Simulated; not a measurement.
# Formation energy and levels of the complex V_Be-P_C in Be2C (Fm-3m), part 2 of 3

Aim: at which Fermi levels does V_Be-P_C in Be2C (Fm-3m) change its charge? The model is a cell of 81 host atoms with 1 site emptied and P put on another atom's site.

Place-levels on PBE runs: charge-transition levels and formation energies with image-charge correction and potential alignment at the atomic sites.

So far: Starting point; Charge states.

## (3) Levels against the band edges, PBE

A charged cell interacts with its images and the background, and its potential has another zero than the host's. place-levels removes the first by a point-charge model, screened by the static dielectric constant since the ions have relaxed around the charge, and the second by comparing potentials at atoms far from the defect.

The host is a run of the defect-free crystal in the same cutoffs, grids and k-points, so that basis and sampling errors cancel in part in the differences. Chemical potentials are energies per atom of Be (hcp), C (diamond) and P (black phosphorus), run with the same functional and cutoff. Carbon is taken as diamond, which semilocal functionals can put about 0.1 eV an atom over graphite.

levels.point.yaml

```yaml
host:
  run: host.point.run
states: [qm2_M1.point.run, qm1.point.run, qm1_M2.point.run, q0_M1.point.run, qp1.point.run, qp1_M2.point.run]
geometry_from:
  qm2_M1.point.run: qm2_M1.relax.run
  qm1.point.run: qm1.relax.run
  qm1_M2.point.run: qm1_M2.relax.run
  q0_M1.point.run: q0_M1.relax.run
  qp1.point.run: qp1.relax_smeared.run
  qp1_M2.point.run: qp1_M2.relax.run
chemical_potentials:
  Be:
    energy: -92.76602
    dataset: <sha256 of the dataset>
  C:
    energy: -250.807873
    dataset: <sha256 of the dataset>
  P:
    energy: -755.673589
    dataset: <sha256 of the dataset>
```

Run with:

```console
$ dft place-levels levels.point.yaml -- --threads 2 --pin off --max-ram 3768MiB
```

Numbers of over 12 decimals in the logs are rounded to 6 here.

The program printed:

```text
[... repeated set-up lines and file paths are left out, and long positions are rounded to six places ...]
(+1/0) 0.000 eV above the valence edge (-0.375 eV without the band-filling correction), 1.171 eV under the conduction edge
(0/-1) 0.000 eV above the valence edge (-0.072 eV without the band-filling correction), 1.171 eV under the conduction edge
(-1/-2) 1.301 eV above the valence edge (+2.267 eV without the band-filling correction), in the conduction band
formation energy of charge +1: +3.483 eV with the Fermi level at the valence edge
formation energy of charge 0: +3.483 eV with the Fermi level at the valence edge
formation energy of charge -1: +3.483 eV with the Fermi level at the valence edge
formation energy of charge -2: +4.784 eV with the Fermi level at the valence edge
  edges by pbe of host.levels_from (<dir>), its mesh sampled to repeats of 18.36 Å (the valence edge +0.220 eV and the conduction edge -0.504 eV from those of the host's own run), gap 1.171 eV; the host is sampled to repeats of 18.36 Å
  the defect's cells are sampled to repeats of 18.36 Å, like sampling
  charge +1: -12221.4166 eV with its correction of +0.066 eV, at epsilon 14.93, aligned at sites: -0.1045 eV, mean over 24 atomic sites at or beyond 4.59 Å from the defect at [0.3750, 0.5417, 0.3750], with +0.000000 for the charge's moments and without [...]
  states[4] (qp1.point.run): levels filled in part (TS 0.003 eV): its energy is of no whole electron's
  charge 0: +0.000 eV for its dipole among its images, +0.000 omitted
  states[3] (q0_M1.point.run): levels filled in part (TS 0.003 eV): its energy is of no whole electron's
  charge -1: -12202.6808 eV with its correction of +0.147 eV, at epsilon 14.93, aligned at sites: +0.0234 eV, mean over 24 atomic sites at or beyond 4.59 Å from the defect at [0.3750, 0.5417, 0.3750], with +0.000000 for the charge's moments and without [...]
  charge -2: -12190.8221 eV with its correction of +0.555 eV, at epsilon 14.93, aligned at sites: +0.0630 eV, mean over 24 atomic sites at or beyond 4.59 Å from the defect at [0.3750, 0.5417, 0.3750], with +0.000000 for the charge's moments and without [...]
  charge +1: states[5] (qp1_M2.point.run) stands 0.172 eV higher, with a moment of 2.00 μB against 0.00
  charge -1: states[2] (qm1_M2.point.run) stands 2.128 eV higher, with a moment of 2.00 μB against 0.00
  states[2] (qm1_M2.point.run): levels filled in part (TS 0.003 eV): its energy is of no whole electron's
  of states[4] (qp1.point.run): how wide its charge is, is not read beside other atoms or cores, and a band state would take no correction. [...]
  of states[3] (q0_M1.point.run): a band-filling correction moves a carrier to the host's band edge, which changes its energy by -0.072 eV; [...]
  of states[1] (qm1.point.run): how wide its charge is, is not read beside other atoms or cores, and a band state would take no correction. [...]
  of states[0] (qm2_M1.point.run): how wide its charge is, is not read beside other atoms or cores, and a band state would take no correction. [...]
  of states[5] (qp1_M2.point.run): how wide its charge is, is not read beside other atoms or cores, and a band state would take no correction. [...]
  of states[2] (qm1_M2.point.run): how wide its charge is, is not read beside other atoms or cores, and a band state would take no correction. [...]
Finding the band edges on the unit cell
Warning: crystal.symmetry: narrowed to the stabiliser of the k-point mesh — unitary ops 48 → 12; [...]
scf.lower_state_search is light: the run mostly follows only what its SCF or, in some runs, a test of equal spin channels shows. [...]
Engine: dft, aarch64-unknown-linux-gnu
Pseudopotentials: kind: paw
Pseudopotential: Be, paw, valence charge 2, recommended cutoff 420 eV (normal), Be.paw, content sha256 <sha256 of the dataset>
Pseudopotential: C, paw, valence charge 4, recommended cutoff 420 eV (normal), C.paw, content sha256 <sha256 of the dataset>
Functional definition: PBE
  name "PBE"
  cite "Perdew, Burke & Ernzerhof, Phys. Rev. Lett. 77, 3865 (1996) doi:10.1103/PhysRevLett.77.3865"
  parent pbe
  parameter kappa = 0.804
  parameter beta = 0.066725
  exchange = pbe_x(kappa = kappa, mu = beta*pi^2/3)
  correlation = pbe_c(beta = beta)
Crystal: 3 atoms, lattice volume = 20.273 Å³
Basis set: ecut = 420 eV, 411 PW (Γ), exchange–correlation on 48×48×48 points (8 copies of the dense FFT grid, shifted against one another)
Bands: 8, of which v1, the nominal top of the filled ones, is band 4 counted from 1 (3 counted from 0)
Symmetry: 12 space group operations
k-points: 28 of 216
Non-local potential: Be, projectors of the file, l = 0: 2, l = 1: 2, l = 2: 1
Non-local potential: C, projectors of the file, l = 0: 2, l = 1: 2, l = 2: 1
PAW form: soft (Blöchl's): semilocal exchange-correlation on the pseudo side does not see the compensation charge
PAW one-centre angular grid: Be, 110 points (default); XC on 64 Gauss nodes
PAW one-centre angular grid: C, 110 points (default); XC on 64 Gauss nodes
Initial density: superposition of atomic densities (neutral atoms: chi_scale 0, normalization atom), corrected by the library's trained network
Initial wavefunctions: pseudopotential atomic-orbital guess
Functional: x = pbe(κ = 0.804, μ = 0.219515), c = pbe(β = 0.066725)
SCF iter   1: F=—  HF=-437.172266 eV  |F-HF|=—  |Δ(HF+E_count)|=         —  Δρ=6.93e-4  dr2=2.40e-5  ethr=1.77e-3  ⟨swp⟩=6.0  Hψ=1685  notcnv=0
all-band conjugate gradients solve this SCF's bands
preconditioner: auto → none  [insulator: Δε(μ)=1.893 eV  Ē_g=13.909 eV  σ=0.010 eV  W_gap=1.00  n_scr=0 (ndim 8)  ℏωp=23.3 eV  f_vac=0.000  D(μ)=0.00/eV (n_scr^D=0)  ε∞_Penn≈3.8]
SCF iter   2: F=—  HF=-437.172468 eV  |F-HF|=—  |Δ(HF+E_count)|=   2.03e-4  Δρ=3.51e-4  dr2=6.09e-6  ethr=3.00e-7  ⟨swp⟩=2.1  Hψ=643  notcnv=0
SCF iter   3: F=—  HF=-437.172447 eV  |F-HF|=—  |Δ(HF+E_count)|=   2.13e-5  Δρ=1.16e-4  dr2=2.96e-6  ethr=7.61e-8  ⟨swp⟩=2.0  Hψ=336  notcnv=0
SCF iter   4: F=—  HF=-437.172446 eV  |F-HF|=—  |Δ(HF+E_count)|=   8.79e-7  Δρ=3.04e-5  dr2=1.89e-7  ethr=3.70e-8  ⟨swp⟩=2.1  Hψ=314  notcnv=0
iter 5 did not close the SCF: its close was put off for the readings that it lacked (scf_convergence_deferred on its scf_iter line)
SCF iter   5: F=-437.172446 eV  HF=-437.172446 eV  |F-HF|=2.45e-9  |Δ(HF+E_count)|=   4.03e-8  Δρ=4.75e-6  dr2=4.30e-9  ethr=2.36e-9  ⟨swp⟩=2.2  Hψ=320  notcnv=0
SCF iter   6: F=-437.172446 eV  HF=-437.172446 eV  |F-HF|=1.02e-10  |Δ(HF+E_count)|=  5.50e-10  Δρ=9.50e-7  dr2=1.71e-10  ethr=5.37e-11  ⟨swp⟩=1.0  Hψ=658  notcnv=0
SCF 1 converged in 6 iterations: F = -437.172446 eV  dr2 = 1.71e-10
  greatest PAW one-centre occupation: 0.622 electrons in one spin orbital (limit 2), on the C atom at site 2 (counted from 0), in its partial waves of l = 0
NSCF: frozen V_eff on 32 k-points
NSCF: frozen V_eff on 32 k-points
[...]
SCF converged after 6 iterations
Free energy (F): -437.172446 eV
Harris-Foulkes:  -437.172446 eV  (|F-HF|=1.02e-10)
Internal energy: -437.172446 eV  (E = F + TS)
E sigma→0 (E₀):  -437.172446 eV
Fermi energy:    10.317386 eV
--- Per-component energies (eV) ---
  E_band       = 25.248912
  E_kinetic    = 135.310953
  E_local      = -87.331747  (includes V_loc(G=0)·N_el)
  E_nonlocal   = 35.300948
  E_hartree    = 27.453488
  E_xc         = -89.306891
  E_vxc        = -103.451708  (∫ρ·V_xc dr)
  E_paw        = -218.377726  (= ΣΔE_a)
  E_vpaw       = -9.486625  (= ΣTr[D̂ρ^β])
  E_aug_tail   = 0.000007  (compensation charges beyond the density's cutoff)
  E_ewald      = -240.221477
  E_smearing   = -0.000000  (= −TS)
  E_closure    = 0.000000  (closes the sum)
  Σ components = -437.172446   (vs F -437.172446, Δ=0.00e0)
  [band-id]    e_kinetic+e_local+e_nonlocal+2·e_hartree+e_vxc+e_vpaw+e_augmentation_tail = 25.248802   (vs E_band 25.248912, Δ=-1.10e-4)
--- Band table (eV; the first three rows and the last of 28) ---
  k-point 0: bands = ["-5.3329", "8.6147", "9.3720", "9.3720", "14.0503", "14.0503", "14.3658", "16.6096"]
  k-point 1: bands = ["-4.7504", "6.0533", "7.6971", "9.0942", "14.7217", "15.3569", "15.9221", "17.3562"]
  [... further k-points left out ...]
  band table: 8 of 8 bands, residual norms ≤ 1.0e-3 eV; checked for missing levels (by up to 4 random probe vectors, on a GPU possibly others besides, in at most 1 round, or by a solve in the whole basis): settled at every k-point
Analysis tables were printed to stdout; those that stand in <dir> are files there too
```

Wall time 2.4 s (2 threads of Arm Neoverse V1, shared host).

The column dr2 measures how far the density is from self-consistency, as an energy; F and HF (Harris–Foulkes) agree once it is small.

Under PBE the gap is 1.17 eV, (+1/0) 0.00 (with band filling), (0/−1) 0.00 (with band filling), (−1/−2) 1.30 (outside the gap) (with band filling) eV.

Levels between the charges placed, in eV above the valence top:

|  | gap (eV) | (+1/0) | (0/−1) | (−1/−2) |
| --- | --- | --- | --- | --- |
| PBE | 1.17 | 0.00 | 0.00 | 1.30 |

Corrections by state:

| charge | moment (μB) | image terms and alignment (eV) | band filling (eV) | ε used | over the lowest of its charge, as the program ranks them, band filling apart (eV) |
| --- | --- | --- | --- | --- | --- |
| +1 | 0.0 | 0.066 | -0.448 | 14.93 | 0.000 |
| 0 | 1.0 | 0.000 | -0.072 | - | 0.000 |
| −1 | 0.0 | 0.147 | - | 14.93 | 0.000 |
| −2 | 1.0 | 0.555 | -0.966 | 14.93 | 0.000 |
| +1 | 2.0 | 0.066 | - | 14.93 | 0.172 |
| −1 | 2.0 | 0.168 | - | 14.93 | 2.128 |

From the program's caveats on the states, each cut to its opening words:

- charge +1, −1, −2 (1 μB), +1 (2 μB), −1 (2 μB): how wide its charge is, is not read beside other atoms or cores, and a band state would take no correction
- charge +1: a band-filling correction moves a carrier to the host's band edge, which changes its energy by -0.448 eV
- charge +1: the host's ions (past the first shell or, of a walk that freed a part, those that it held) aren't shown at rest: they stand up to 0.203 Å off their sites, 2.18 [...]
- charge +1: its sublattices stand up to 0.0135 Å off the host's, which by the two runs' forces adds about +0.05 eV to its energy against the host's, and moves the band [...]
- charge 0 (1 μB): a band-filling correction moves a carrier to the host's band edge, which changes its energy by -0.072 eV
- charge 0 (1 μB): its sublattices stand up to 0.0063 Å off the host's, which by the two runs' forces adds about +0.01 eV to its energy against the host's, and moves the band [...]
- charge 0 (1 μB): its moments are held at its close (magnetization.spin_locking), by a field of 0.130 eV a Bohr magneton, and its energy and levels are of the state that this [...]
- charge −1: the host's ions (past the first shell or, of a walk that freed a part, those that it held) aren't shown at rest: they stand up to 0.183 Å off their sites, 2.17 [...]
- charge −2 (1 μB): a band-filling correction moves a carrier to the host's band edge, which changes its energy by -0.966 eV
- charge −2 (1 μB): the host's ions (past the first shell or, of a walk that freed a part, those that it held) aren't shown at rest: they stand up to 0.182 Å off their sites, 1.12 [...]
- charge −2 (1 μB): its moments are held at its close (magnetization.spin_locking), by a field of 0.210 eV a Bohr magneton, and its energy and levels are of the state that this [...]
- charge +1 (2 μB): the host's ions (past the first shell or, of a walk that freed a part, those that it held) aren't shown at rest: they stand up to 0.155 Å off their sites, 2.22 [...]
- charge +1 (2 μB): its sublattices stand up to 0.0065 Å off the host's, which by the two runs' forces adds about +0.02 eV to its energy against the host's, and moves the band [...]
- charge +1 (2 μB): its moments are held at its close (magnetization.spin_locking), by a field of 0.161 eV a Bohr magneton, and its energy and levels are of the state that this [...]

The host's formation energy from the elements is -0.278 eV per atom; it sets how far the chemical potentials can move.

Limit set by the element alone; other compounds of these elements are not counted. Chemical potentials from the elements' reference states: Be 0.00 eV, C -0.83 eV, P 0.00 eV. Formation energy by charge state (Be-rich; gap 1.17 eV):

| charge | at valence top (eV) | at conduction bottom (eV) | correction included (eV) |
| --- | --- | --- | --- |
| +1 | 2.65 | 3.82 | -0.38 |
| 0 | 2.65 | 2.65 | -0.07 |
| −1 | 2.65 | 1.48 | 0.15 |
| −2 | 3.95 | 1.61 | -0.41 |

```json
{"Fermi level (eV)": "0.00", "lowest formation energy (eV)": "2.65"}
{"Fermi level (eV)": "0.11", "lowest formation energy (eV)": "2.54"}
{"Fermi level (eV)": "0.21", "lowest formation energy (eV)": "2.44"}
{"Fermi level (eV)": "0.32", "lowest formation energy (eV)": "2.33"}
{"Fermi level (eV)": "0.43", "lowest formation energy (eV)": "2.23"}
{"Fermi level (eV)": "0.53", "lowest formation energy (eV)": "2.12"}
{"Fermi level (eV)": "0.64", "lowest formation energy (eV)": "2.01"}
{"Fermi level (eV)": "0.75", "lowest formation energy (eV)": "1.91"}
{"Fermi level (eV)": "0.85", "lowest formation energy (eV)": "1.80"}
{"Fermi level (eV)": "0.96", "lowest formation energy (eV)": "1.69"}
{"Fermi level (eV)": "1.06", "lowest formation energy (eV)": "1.59"}
{"Fermi level (eV)": "1.17", "lowest formation energy (eV)": "1.48"}
```

Limit set by the element alone; other compounds of these elements are not counted. Chemical potentials from the elements' reference states: C 0.00 eV, Be -0.42 eV, P 0.00 eV. Formation energies (C-rich), with the Fermi level at the valence top and at the conduction bottom (gap 1.17 eV):

| charge | at valence top (eV) | at conduction bottom (eV) | correction included (eV) |
| --- | --- | --- | --- |
| +1 | 3.07 | 4.24 | -0.38 |
| 0 | 3.07 | 3.07 | -0.07 |
| −1 | 3.07 | 1.90 | 0.15 |
| −2 | 4.37 | 2.03 | -0.41 |

(Fermi level (eV), lowest formation energy (eV)): (0.00, 3.07), (0.11, 2.96), (0.21, 2.85), (0.32, 2.75), (0.43, 2.64), (0.53, 2.54), (0.64, 2.43), (0.75, 2.32), (0.85, 2.22), (0.96, 2.11), (1.06, 2.00), (1.17, 1.90)

(Part 2 of 3 ends here.)

[Logs are printed without paths, hosts, clocks, repeated set-up lines and the standing remarks that a program may print on its own settings, such as how far it seeks lower states.]

[Hosts, paths, dates, database ids (printed as entryN), source tags and the programs' standing remarks are cut or masked in the printed files.]

[Where a table of states has a column of steps, it counts the stored structures, which are thinned; the runs took as many ionic steps or more.]

[A defect's name tells the site on which it was built; relaxed atoms can leave that site.]

[For some hosts the program warned that the k-mesh of the response run may be too coarse for force constants and the static dielectric constant; such warnings are not shown here.]
